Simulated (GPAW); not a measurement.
# Quasiparticle gap of NaCuO2 (C2/m) in GPAW, part 2 of 2

Wanted: ground state, empty states, screening and self-energy for NaCuO2 (C2/m).

GPAW 26.7.0; LDA and many-body steps on it, plane waves. Known limits of the many-body steps: not at the basis limit; d shell near the gap, gap tends to lie low; coarse k mesh.

So far. Step 3 (Bands along the symmetry lines): The gap is 0.305 eV, −0.061 eV from the run before at this level. Step 4 (Empty states on the mesh, 4×4×2 mesh, 64 bands): On this mesh the gap is 0.519 eV. The earlier step found 0.367 eV, so this mesh misses an edge.

## (5) Screening and self-energy, 4×4×2 mesh, 54 bands, screening to 65 eV

G0W0 replaces the xc potential by the self-energy, built once from these orbitals. Only a window of levels is corrected, while the sums run over the empty bands that the input names.

This step: G0W0 on LDA, plane waves, PAW.

Input file run.py:

```python
import json
import numpy as np
from gpaw.mpi import world
from gpaw.response.g0w0 import G0W0

gw = G0W0('full.gpw',
    filename='gw',
    kpts=[0, 1, 5],
    bands=(13, 17),
    ecut=65,
    nbands=54,
    integrate_gamma='WS',
    ppa=True)
gw.calculate()
res = {mode: {k: v for k, v in r.items() if k != 'sigma_eskwn'}
       for mode, r in gw.all_results.items()}

if world.rank == 0:
    with open('result.json', 'w') as f:
        json.dump(res, f, default=lambda x: x.tolist())
```

The run is started by

```bash
$ mpirun -n 4 gpaw python run.py
```

Numbers of over 12 decimals in the logs are rounded to 6 here.

The log of the run:

```text
Using integrator: PointIntegrator
FrequencyGridDescriptor(from 0.000+0.000j to 0.000+27.211j eV, 2 points)
Nonperiodic BCs:  [False False False]
Using integrator: PointIntegrator
FrequencyGridDescriptor(from 0.000+0.000j to 0.000+27.211j eV, 2 points)
Nonperiodic BCs:  [False False False]
  ___  _ _ _
 |   || | | |
 | | || | | |
 |__ ||_____|
 |___|

BZ k-points: Symmetries present (total): 4

  [... matrices ...]
32 k-points: 4 x 4 x 2 Monkhorst-Pack grid + [1/8,1/8,1/4]
14 k-points in the irreducible part of the Brillouin zone
       k-points in crystal coordinates                weights
   0:     0.00000000    0.00000000    0.00000000          1/32
   1:     0.00000000    0.00000000    0.50000000          1/32
   2:     0.25000000   -0.25000000    0.00000000          2/32
   3:     0.25000000   -0.25000000    0.50000000          2/32
   4:     0.25000000    0.00000000    0.00000000          4/32
   5:     0.25000000    0.00000000    0.50000000          4/32
   6:     0.25000000    0.25000000    0.00000000          2/32
   7:     0.25000000    0.25000000    0.50000000          2/32
   8:     0.50000000    0.00000000    0.00000000          2/32
   9:     0.50000000    0.00000000    0.50000000          2/32
          ...
  13:     0.50000000    0.50000000    0.50000000          1/32

Distributing spins, k-points and bands (1 x 3 x 4) over 4 processes
Number of blocks: 1

Quasi particle states:
k-points (IBZ indices): [0, 1, 5]
Band range: (13, 17)
  [... matrices ...]
Computational parameters:
Plane wave cut-off: 65 eV
Number of bands: 54
Coulomb cutoff: None
Broadening: 0.1 eV

fxc modes: GW
Kernel: RPA
Using Godby-Needs plasmon-pole approximation:
  Fitting energy: i*E0, E0 = 1.000 Hartree
Summing all q:

Calculating screened Coulomb potential
No Coulomb truncation
FrequencyGridDescriptor(from 0.000+0.000j to 0.000+27.211j eV, 2 points)
Removing empty qpoint cache files...

Calculating chi0 body with:
    Ground state adapter containing:
    Number of spins: 1
    Number of kpoints: 32
    Number of irreducible kpoints: 14
    Number of completely occupied states: 15
    Number of partially occupied states: 15
    Occupied states memory: 3.204345703125 M / cpu

    Linear response parametrization:
    q_c: [0.0, 0.0, 0.0]
    Number of frequency points: 2
    Planewave cutoff: 65.0
    Number of bands: 54
    Number of planewaves: 57
    Broadening (eta): 1e-06
    comm.size: 4
    kncomm.size: 4
    blockcomm.size: 1

    Memory estimate of potentially large arrays:
        chi0_wGG: 0.099152 M / cpu
Integrating chi0 body.

Symmetries of q_c:
    Direct symmetries (Uq -> q): 4
    Indirect symmetries (TUq -> q): 0
In total 4 allowed symmetries.

  [... matrices ...]
14 groups of equivalent kpoints. 56.25% reduction.

Integral kind: response function
Integrating chi0 head and wings.

Symmetries of q_c:
    Direct symmetries (Uq -> q): 4
    Indirect symmetries (TUq -> q): 0
In total 4 allowed symmetries.

  [... matrices ...]
14 groups of equivalent kpoints. 56.25% reduction.

Integral kind: response function wings

Calculating chi0 body with:
    Ground state adapter containing:
    Number of spins: 1
    Number of kpoints: 32
    Number of irreducible kpoints: 14
    Number of completely occupied states: 15
    Number of partially occupied states: 15
    Occupied states memory: 3.204345703125 M / cpu

    Linear response parametrization:
[... the further q-points ...]

Results:
f:      Occupation numbers
eps:     KS-eigenvalues [eV]
vxc:     KS vxc [eV]
exx:     Exact exchange [eV]
sigma:   Self-energies [eV]
dsigma:  Self-energy derivatives
Z:       Renormalization factors
qp:      QP-energies [eV]

k-point 0 (0): (0.000, 0.000, 0.000)                GW
band       f     eps     vxc     exx   sigma  dsigma       Z      qp
                                                                   GW
  13   1.000   1.392 -21.129 -24.780   4.182  -0.357   0.737   1.782
  14   1.000   2.380 -27.708 -34.888   6.823  -0.380   0.725   2.122
  15   0.000   4.135 -29.949 -25.993  -1.619  -0.351   0.740   5.865
  16   0.000   6.354 -16.868 -12.244  -3.446  -0.240   0.806   7.304

k-point 1 (1): (0.000, 0.000, 0.500)                GW
band       f     eps     vxc     exx   sigma  dsigma       Z      qp
                                                                   GW
  13   1.000   0.949 -21.232 -25.302   4.460  -0.351   0.740   1.238
  14   1.000   2.442 -27.796 -34.938   6.793  -0.379   0.725   2.189
  15   0.000   4.244 -30.080 -26.039  -1.690  -0.378   0.726   5.950
  16   0.000   7.820 -19.317 -14.339  -3.539  -0.256   0.796   8.965

k-point 2 (5): (0.250, 0.000, 0.500)                GW
band       f     eps     vxc     exx   sigma  dsigma       Z      qp
                                                                   GW
  13   1.000   1.757 -27.765 -35.010   6.846  -0.392   0.719   1.470
  14   1.000   1.967 -25.959 -32.909   6.669  -0.383   0.723   1.765
  15   0.000   2.961 -30.047 -26.250  -1.674  -0.356   0.738   4.527
  16   0.000   8.808 -16.896 -11.531  -3.812  -0.274   0.785  10.027
```

Elapsed: 17 s, on 4 MPI ranks of Intel Xeon Platinum 8488C (Sapphire Rapids), shared host; peak memory 1.4 GiB.

Numbers from this step:

```yaml
g0w0_gap_on_the_points_computed: 2.338 eV
least_direct_g0w0_gap_on_the_computed_points: 2.762 eV
z_at_the_valence_top: 0.7251
z_at_the_conduction_bottom: 0.7377
starting_gap_on_the_mesh: 0.5186 eV
k_of_the_valence_top: 0, 0, 0.5
k_of_the_conduction_bottom: 0.25, 0, 0.5
```

The gap on the mesh goes from 0.52 eV to 2.34 eV, a correction of +1.82 eV. The start differs from the 0.37 eV found before because the two sample other k points.

Limits: finite bands, cutoff and mesh; d shell near the gap, gap tends to lie low; coarse k mesh. v1 is the top filled band, c1 the lowest empty one. The levels before and after the correction (eV, zero at the valence-band top of each column):

```csv
,conduction bottom,valence top
Kohn-Sham,0.52,0.00
G0W0,2.34,0.00
```

```csv
,level,energy (eV)
Kohn-Sham,(0 0 0.5) v2,-1.493
Kohn-Sham,(0 0 0.5) v1,0.000
Kohn-Sham,(0 0 0.5) c1,1.802
Kohn-Sham,(0 0 0.5) c2,5.377
Kohn-Sham,(0.25 0 0.5) v2,-0.685
Kohn-Sham,(0.25 0 0.5) v1,-0.475
Kohn-Sham,(0.25 0 0.5) c1,0.519
Kohn-Sham,(0.25 0 0.5) c2,6.366
G0W0,(0 0 0.5) v2,-0.951
G0W0,(0 0 0.5) v1,0.000
G0W0,(0 0 0.5) c1,3.761
G0W0,(0 0 0.5) c2,6.776
G0W0,(0.25 0 0.5) v2,-0.719
G0W0,(0.25 0 0.5) v1,-0.424
G0W0,(0.25 0 0.5) c1,2.338
G0W0,(0.25 0 0.5) c2,7.838
```

## (6) Where the time went

Times are wall times on 4 MPI ranks of Intel Xeon Platinum 8488C (Sapphire Rapids), shared host, good to a factor of about two.

```csv
step,time,share,memory (GiB)
ground state,21 s,34 %,0.81
bands along the symmetry lines,12 s,19 %,0.84
empty states on the mesh,12 s,19 %,0.81
screening and self-energy,17 s,27 %,1.4
```

## (7) Results

| Quantity | Value |
| --- | --- |
| LDA gap | 0.31 eV, indirect |
| G0W0 gap on the mesh | 2.34 eV |
| G0W0 gap over the zone (rigid shift) | 2.13 eV |
| GW settings | 4×4×2 mesh, 54 bands, screening to 65 eV, Godby-Needs plasmon pole |
| known limits | not at the basis limit; d shell near the gap, gap tends to lie low; coarse k mesh |

What this shows: G0W0 moves the gap on the mesh from 0.52 eV to 2.34 eV (+1.82 eV), with Z of 0.73 and 0.74 at the edges. The mesh misses the band edges by 0.21 eV in all; a rigid shift gives 2.13 eV for the zone. Only 3 of the mesh's irreducible points were corrected, so a valley elsewhere could overtake. Bands and cutoff are finite, so the gap is not at the basis limit. The miss can reach some tenths of an eV and take either sign; the mesh is an error of its own. These stock PAW sets were not made for GW. In the G0W0 run levels were corrected at 3 k points alone, so a gap called «on the mesh» is the least over those, and an edge elsewhere would be missed. A denser mesh or path gives a starting gap of 0.31 eV: the GW mesh misses a band edge, so its gaps are not the fundamental one. The 4×4×2 mesh is coarse for this cell, which bears on the long-range parts of exchange and screening. A d shell, filled or nearly so, lies near the gap. One-shot GW converges very slowly in bands there, not always from below, and on a semilocal start the gap tends to come out low; starts rich in exact exchange can overshoot instead.

[Paths, hosts, dates, memory and timing lines, banners, echoed tables and standing remarks are left out of the program output.]

[Logs are printed without paths, hosts, clocks, repeated set-up lines and the standing remarks that a program may print on its own settings, such as how far it seeks lower states.]

[Runs of the session that timed out or met a known fault of the program may be left out.]

[Hosts, paths, dates, database ids (printed as entryN), source tags and the programs' standing remarks are cut or masked in the printed files.]
